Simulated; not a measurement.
# V_Na (site 2) in Na3BrO (Pm-3m), charge 0, part 2 of 2

Aim: the structure, spin and electronic states of V_Na (site 2) in Na3BrO (Pm-3m) with charge 0. The model is a cell of 60 host atoms with 1 Na taken out.

Plane-wave PAW DFT, PBEsol and r2SCAN; relaxation and single points of a defect supercell.

So far: Starting point; Geometry, PBEsol.

**3. Single point**

Level of this step: plane-wave PAW DFT, PBEsol; single point of a neutral defect supercell on the structure relaxed with PBEsol.

The relaxed structure is kept and the sampling changed to a 2×2×2 shifted mesh. This run also reports how far each state near the gap is spread, and the spin density at the nuclei.

The sampling is now a 2×2×2 shifted mesh.

File q0_M1.point/input.yaml:

```yaml
crystal:
  checkpoint: "../q0_M1.relax.run"
  host: checkpoint
basis:
  ecutwfc: 420
  xc_grid: 2
hamiltonian:
  xc: pbesol
kpoints:
  mp_grid: { grid: [2, 2, 2], shift: [0.5, 0.5, 0.5] }
magnetization:
  spin_polarized: true
  initial_magnetization: 1
  spin_locking: { lock_magnetization: hard }
scf:
  occupations: { method: fermi_dirac, width: 0.01 }
  max_iter: 60
output:
  forces: true
  eigenvalues: true
  charged_corrections:
    epsilon: 3.26
    static_epsilon: 9.4
    defect_position: [0.666667, 0.416667, 0.5]
  eigenstates: { localisation: true }
  populations: true
  efg: {}
checkpoint:
  read: "../q0_M1.relax.run"
  write: "../q0_M1.point.run"
  compress: false
  write_wavefunctions: false
  write_every: 100000
```

Run with:

```bash
$ dft run input.yaml --threads 4 --pin off --max-ram 7536MiB --backend cpu --events-out ev --progress --plain --runs-dir out
```

Numbers of over 12 decimals in the logs are rounded to 6 here.

Output:

```text
[...]
crystal.checkpoint: the structure is that of <dir>, a `relax` run, at its step 4: its result, under pbesol at a charge of 0 e; 59 atoms read, 0 with a starting moment; crystal.structure_sha256 for this input is
[...]
Crystal: 59 atoms, lattice volume = 1124.429 Å³
Basis set: ecut = 420 eV, 22007 PW (Γ), exchange–correlation on 144×180×128 points (8 copies of the dense FFT grid, shifted against one another)
Bands: 295, of which v1, the nominal top of the filled ones, is band 236 counted from 1 (235 counted from 0)
Symmetry: 1 space group operations
[...]
k-points: 4 of 8 (time reversal used)
[...]
Stability of the state it starts from, as read at its close in the collinear treatment: not read negative (Ritz values of 1 − χ₀K, real part plus size of imaginary part, from 0.80 to 0.94, by its mixing steps under no symmetry); [...]
Starting moments: Σ|m| = 1 μB on 59 of 59 sites; this step starts from the density that it was given
[...]
iter 1 solved again at ethr=1.44e-5 eV; its pass at ethr=3.10e-3 eV (dr2=6.78e-2 eV) is discarded
[...]
SCF iter  18: F=-91272.911845 eV  HF=-91272.911845 eV  |F-HF|=9.60e-10  |Δ(HF+E_count)|=  4.37e-10  Δρ=3.65e-7 (↑2.30e-7 ↓3.65e-7)  dr2=2.36e-9  dr2_m=4.82e-10  M=1.000 μB ∫|m|=1.109 μB  ethr=9.00e-12  ⟨swp⟩=2.0  Hψ=3108  notcnv=0
SCF 1 converged in 18 iterations: F = -91272.911845 eV  dr2 = 2.36e-9
[...]
SCF converged after 18 iterations
[...]
Magnetization: 1.0000 μB (236.0000 up, 235.0000 down)
Absolute magnetization: 1.1101 μB (∫|ρ↑−ρ↓|, with the PAW one-centre terms)
[...]
Per-site moments (μB) at R_I (Å): [(2.6617166490372446e-5, 0.938730), (6.32920457488226e-5, 0.937615), (-0.000485153, 0.932458), [... 56 left out ...]
Free energy (F): -91272.911845 eV
[...]
Internal energy: -91272.906187 eV  (E = F + TS)
E sigma→0 (E₀):  -91272.909016 eV
Entropy (-TS):   -0.005659 eV (-0.096 meV/atom)
Fermi energy:    3.315619 (↑ 4.629056, ↓ 3.315411) eV
[...]
--- Forces (eV/Å), atoms counted from 1 ---
  atom   1  Na     0.00002417     0.00098029    -0.00443031
  atom   2  Na     0.00052901     0.00198913    -0.00322471
  atom   3  Na    -0.00454803    -0.00150260     0.00318204
  [... 1 atom left out ...]
  atom   5  Na    -0.00014604     0.00444545     0.00525762
  [... 9 atoms left out ...]
  atom  15  O      0.00348437     0.00110541     0.00749833
  [... 2 atoms left out ...]
  atom  18  Na    -0.00212643     0.00134478    -0.00078072
  [... 1 atom left out ...]
  atom  20  Na     0.00017156     0.01024568     0.00094788
  [... 8 atoms left out ...]
  atom  29  O     -0.00409610    -0.00102864    -0.00959451
  [... 1 atom left out ...]
  atom  31  Na     0.00005714    -0.00082513     0.00144547
  [... 3 atoms left out ...]
  atom  35  Na    -0.00054418    -0.01177708    -0.00149908
  [... 10 atoms left out ...]
  atom  46  Na     0.00582028     0.00170033    -0.00292089
  [... 3 atoms left out ...]
  atom  50  Na     0.00029780    -0.00719256    -0.00523472
  [... 9 atoms left out ...]
  max |Σ_I F_I| component: 1.82e-5 eV/Å
--- PAW observables at the nuclei: V_zz in 10²¹ V/m², potentials from the cell's mean, atoms counted from 1 ---
  [... 4 lines on atoms farther from the defect left out ...]
  atom   3  Na V_zz =    -3.807198   η = 0.0360   by run symmetry: allowed
            electrostatic potential = -976.358261 V   contact ρ = 5876.787900 e/Å³   contact ρ_s (e/Å³): all electrons -0.041625, valence -0.040358
  [... 2 lines on atoms farther from the defect left out ...]
  atom   5  Na V_zz =    -3.767219   η = 0.0375   by run symmetry: allowed
[...]
atom  15  O  V_zz =    +8.072539   η = 0.0044   by run symmetry: allowed
[...]
atom  18  Na V_zz =    -3.805580   η = 0.0368   by run symmetry: allowed
[...]
atom  20  Na V_zz =    -3.758013   η = 0.0388   by run symmetry: allowed
[...]
atom  29  O  V_zz =    +8.076144   η = 0.0039   by run symmetry: allowed
[...]
atom  31  Na V_zz =    -3.807980   η = 0.0367   by run symmetry: allowed
[...]
atom  35  Na V_zz =    -3.759145   η = 0.0388   by run symmetry: allowed
[...]
atom  46  Na V_zz =    -3.805735   η = 0.0359   by run symmetry: allowed
[...]
atom  50  Na V_zz =    -3.768999   η = 0.0372   by run symmetry: allowed
[...]
--- Band table (eV; the first three rows and the last of 8) ---
[...]
[... further k-points left out ...]
--- Löwdin populations: 59 sites ---
  site symbol       q [e]    m [muB]
     0     Na      8.3371    -0.0008
     1     Na      8.3364    -0.0009
     2     Na      8.3241    -0.0036
  [... 1 atom left out ...]
     4     Na      8.3247    -0.0034
  [... 9 atoms left out ...]
    14      O      7.1039     0.3634
  [... 2 atoms left out ...]
    17     Na      8.3240    -0.0036
  [... 1 atom left out ...]
    19     Na      8.3247    -0.0034
  [... 8 atoms left out ...]
    28      O      7.1037     0.3637
  [... 1 atom left out ...]
    30     Na      8.3240    -0.0036
  [... 3 atoms left out ...]
    34     Na      8.3247    -0.0034
  [... 10 atoms left out ...]
    45     Na      8.3240    -0.0036
  [... 3 atoms left out ...]
    49     Na      8.3246    -0.0034
  [... 9 atoms left out ...]
  spilling = 0.004352 (of n_electrons = 471.000000)
```

It took 2.9 min on 4 threads of Intel Xeon 6975P-C (Granite Rapids), shared host; peak memory 6.1 GiB.

Under PBEsol at a 2×2×2 shifted mesh the largest force component on this structure is 0.01 eV/Å.

States next to the filling edge at the first k-point, on the run's own zero (eigenstates.tsv). The participation number counts the atoms that a state is spread over, of 59; bands count from 0.

| spin | band | energy (eV) | occupation | participation | largest share on | share |
| --- | --- | --- | --- | --- | --- | --- |
| down | 229 | 3.203 | 1.00 | 13.9 | O14 | 0.12 |
| down | 230 | 3.205 | 1.00 | 14.1 | O28 | 0.11 |
| down | 231 | 3.223 | 1.00 | 11.6 | O27 | 0.12 |
| down | 232 | 3.233 | 1.00 | 12.4 | O43 | 0.13 |
| down | 233 | 3.268 | 0.99 | 16.1 | O14 | 0.10 |
| down | 234 | 3.275 | 0.98 | 14.3 | O44 | 0.10 |
| down | 235 | 3.341 | 0.07 | 4.2 | O15 | 0.34 |
| down | 236 | 6.216 | 0.00 | 57.2 | Na33 | 0.02 |
| down | 237 | 6.767 | 0.00 | 57.0 | Br11 | 0.02 |
| down | 238 | 7.179 | 0.00 | 56.3 | Br41 | 0.02 |
| down | 239 | 7.472 | 0.00 | 53.3 | Na51 | 0.03 |
| up | 230 | 3.165 | 1.00 | 13.4 | O14 | 0.12 |
| up | 231 | 3.170 | 1.00 | 12.6 | O28 | 0.13 |
| up | 232 | 3.188 | 1.00 | 11.5 | O42 | 0.11 |
| up | 233 | 3.196 | 1.00 | 12.0 | O43 | 0.12 |
| up | 234 | 3.237 | 1.00 | 13.8 | O28 | 0.10 |
| up | 235 | 3.244 | 1.00 | 14.2 | O14 | 0.10 |
| up | 236 | 6.207 | 0.00 | 57.2 | Na33 | 0.02 |
| up | 237 | 6.758 | 0.00 | 56.9 | Br11 | 0.02 |
| up | 238 | 7.170 | 0.00 | 56.2 | Br41 | 0.02 |
| up | 239 | 7.454 | 0.00 | 53.8 | Na51 | 0.03 |
| up | 240 | 7.862 | 0.00 | 54.8 | Br11 | 0.02 |

Valence electrons by atom (Löwdin), nearest atoms first, with the excess over far atoms of the same element, which can also hold differences between inequivalent host sites (the log counts sites from 0):

| atom | distance from the centre (Å) | electrons | excess |
| --- | --- | --- | --- |
| O29 | 2.38 | 7.104 | -0.152 |
| O15 | 2.39 | 7.104 | -0.152 |
| Na20 | 3.07 | 8.325 | -0.012 |
| Na31 | 3.07 | 8.324 | -0.012 |
| Na18 | 3.07 | 8.324 | -0.012 |
| Na46 | 3.07 | 8.324 | -0.012 |
| Na35 | 3.07 | 8.325 | -0.012 |
| Na50 | 3.07 | 8.325 | -0.012 |

The largest moments in the atoms' spheres: O29 0.30, O15 0.30, O44 0.03, O59 0.03, O27 0.03, O43 0.03 μB.

Isotropic hyperfine couplings from the contact spin densities (Fermi contact term with core polarisation, no dipolar part), the largest:

| atom | isotope | distance from the centre (Å) | contact spin density (e/Å³) | A (MHz) |
| --- | --- | --- | --- | --- |
| Na9 | 23Na | 4.54 | -0.213 | -37.3 |
| Br41 | 79Br | 5.56 | -0.0838 | -14.0 |
| Br12 | 79Br | 5.56 | -0.0838 | -14.0 |
| Br39 | 79Br | 5.57 | -0.0825 | -13.7 |
| Br11 | 79Br | 5.57 | -0.0823 | -13.7 |
| Br26 | 79Br | 3.28 | -0.0524 | -8.7 |
| Br56 | 79Br | 3.28 | -0.0523 | -8.7 |
| Br25 | 79Br | 3.28 | -0.0516 | -8.6 |
| Br54 | 79Br | 3.28 | -0.0516 | -8.6 |
| Na18 | 23Na | 3.07 | -0.0417 | -7.3 |

**4. Single point on the relaxed structure, r2SCAN**

r2SCAN on the same structure is run to see how far the result rests on the functional, though not on the errors that semilocal functionals share; the sampling changes too, to one point at (¼, ¼, ¼), so differences hold both changes. This run also reports how far each state near the gap is spread, and the spin density at the nuclei.

The sampling is now one point at (¼, ¼, ¼).

q0_M1.r2scan/input.yaml, as its differences from q0_M1.point/input.yaml of step 3:

```diff
@@ -4,8 +4,8 @@
 basis:
-  ecutwfc: 420
+  ecutwfc: 500
   xc_grid: 2
 hamiltonian:
-  xc: pbesol
+  xc: r2scan
 kpoints:
-  mp_grid: { grid: [2, 2, 2], shift: [0.5, 0.5, 0.5] }
+  mp_grid: { grid: [1, 1, 1], shift: [0.25, 0.25, 0.25] }
 magnetization:
@@ -28,4 +28,3 @@
 checkpoint:
-  read: "../q0_M1.relax.run"
-  write: "../q0_M1.point.run"
+  write: "../q0_M1.r2scan.run"
   compress: false
```

Output:

```text
[...]
Warning: This run holds its total moment fixed (magnetization.spin_locking.lock_magnetization: hard) and mixes its density by anderson or broyden (scf.mixing.algorithm, typed or taken by auto). [...]
[...]
Crystal: 59 atoms, lattice volume = 1124.429 Å³
Basis set: ecut = 500 eV, 28611 PW (Γ), exchange–correlation on 150×192×144 points (8 copies of the dense FFT grid, shifted against one another)
Bands: 295, of which v1, the nominal top of the filled ones, is band 236 counted from 1 (235 counted from 0)
Symmetry: 1 space group operations
[...]
k-points: 1
[...]
Starting moments: Σ|m| = 1 μB on 2 of 59 sites
[...]
atom  50  Na V_zz =    -4.047224   η = 0.0347   by run symmetry: allowed
[...]
--- Band table (eV) ---
[...]
--- Löwdin populations: 59 sites ---
  site symbol       q [e]    m [muB]
     0     Na      8.3108    -0.0004
     1     Na      8.3100    -0.0006
     2     Na      8.2979    -0.0037
  [... 1 atom left out ...]
     4     Na      8.2980    -0.0043
  [... 9 atoms left out ...]
    14      O      7.1121     0.4412
  [... 2 atoms left out ...]
    17     Na      8.2968    -0.0040
  [... 1 atom left out ...]
    19     Na      8.2983    -0.0037
  [... 8 atoms left out ...]
    28      O      7.1119     0.4415
  [... 1 atom left out ...]
    30     Na      8.2968    -0.0040
  [... 3 atoms left out ...]
    34     Na      8.2983    -0.0037
  [... 10 atoms left out ...]
    45     Na      8.2979    -0.0037
  [... 3 atoms left out ...]
    49     Na      8.2980    -0.0043
  [... 9 atoms left out ...]
  spilling = 0.004178 (of n_electrons = 471.000000)
[key lines of the parts left out:]
SCF converged after 19 iterations
Magnetization: 1.0000 μB (236.0000 up, 235.0000 down)
Free energy (F): -92498.186476 eV
Fermi energy:    3.246944 (↑ 4.942650, ↓ 3.246475) eV
```

Run time: 91 s. Hardware: 4 threads; peak memory 4.5 GiB; 5.8 min of CPU time.

Under r2SCAN at one point at (¼, ¼, ¼) the largest force component on this structure is 0.09 eV/Å.

Under r2SCAN at one point at (¼, ¼, ¼), the highest filled state is spin down, spread over 13 of 59 atoms, and the lowest empty one, 0.09 eV above it, is spin down, spread over 4 of 59 atoms.

The largest moments in the atoms' spheres: O29 0.37, O15 0.37, O44 0.02, O59 0.02, O27 0.02, O43 0.02 μB.

Contact couplings A = (2/3) μ0 ge μB gN μN ρs / (2S h), for each element's most abundant magnetic isotope:

| atom | isotope | distance from the centre (Å) | contact spin density (e/Å³) | A (MHz) |
| --- | --- | --- | --- | --- |
| Na9 | 23Na | 4.54 | -0.284 | -49.8 |
| O29 | 17O | 2.38 | 0.335 | -30.1 |
| O15 | 17O | 2.39 | 0.334 | -30.0 |
| Br41 | 79Br | 5.56 | -0.0877 | -14.6 |
| Br12 | 79Br | 5.56 | -0.0876 | -14.6 |

**5. Results**

```yaml
charge: 0
total_moment: 1.00 μB, locked in the input
energy_gained_in_the_first_finished_relaxation_of_this_state_as_set_up: 0.55 eV, from the randomly displaced start
largest_displacement_from_the_ideal_sites_pbesol: 0.18 Å
atoms_nearest_to_the_centre_pbesol: O 2.38, O 2.39, Na 3.07, Na 3.07, Na 3.07, Na 3.07, Na 3.07, Na 3.07, Na 3.08, Na 3.08 Å
states_at_the_filling_edge_pbesol_2x2x2_shifted_mesh: filled in part
largest_moment_in_an_atom_s_sphere_pbesol_2x2x2_shifted_mesh: 0.30 μB on O29; 1 other comes within a tenth of that
highest_filled_state_at_the_first_k_point_r2scan_one_point_at: spin down, spread over 13 of 59 atoms
lowest_empty_state_at_the_first_k_point_r2scan_one_point_at: 0.09 eV above it, spin down, spread over 4 of 59 atoms
largest_moment_in_an_atom_s_sphere_r2scan_one_point_at: 0.37 μB on O29; 1 other comes within a tenth of that
largest_contact_hyperfine_coupling_r2scan_one_point_at: -50 MHz (23Na, Na9)
```

What this shows: At charge 0 the cell relaxes by 0.55 eV from its start (a figure that depends in part on that start) in its first finished relaxation; after the last one (PBEsol) atoms stand up to 0.18 Å from the ideal sites; at the first k-point (r2SCAN, one point at (¼, ¼, ¼)) the highest filled state is spread over 13 of 59 atoms and the lowest empty one lies 0.09 eV above it. The energy fell by 0.554 eV from the randomly displaced start; against the sites as typed, Na35 ends farthest off, by 0.18 Å, once the mean shift is taken out. Under PBEsol at a 2×2×2 shifted mesh, some levels at the filling edge are filled in part, under a smearing of 0.01 eV. What this leaves open (PBEsol results): PBEsol makes the gap too small and tends to spread out bound carriers.

[Logs are printed without paths, hosts, clocks, repeated set-up lines and the standing remarks that a program may print on its own settings, such as how far it seeks lower states.]

[Hosts, paths, dates, database ids (printed as entryN), source tags and the programs' standing remarks are cut or masked in the printed files.]

[A defect's name tells the site on which it was built; relaxed atoms can leave that site.]

[For some hosts the program warned that the k-mesh of the response run may be too coarse for force constants and the static dielectric constant; such warnings are not shown here.]
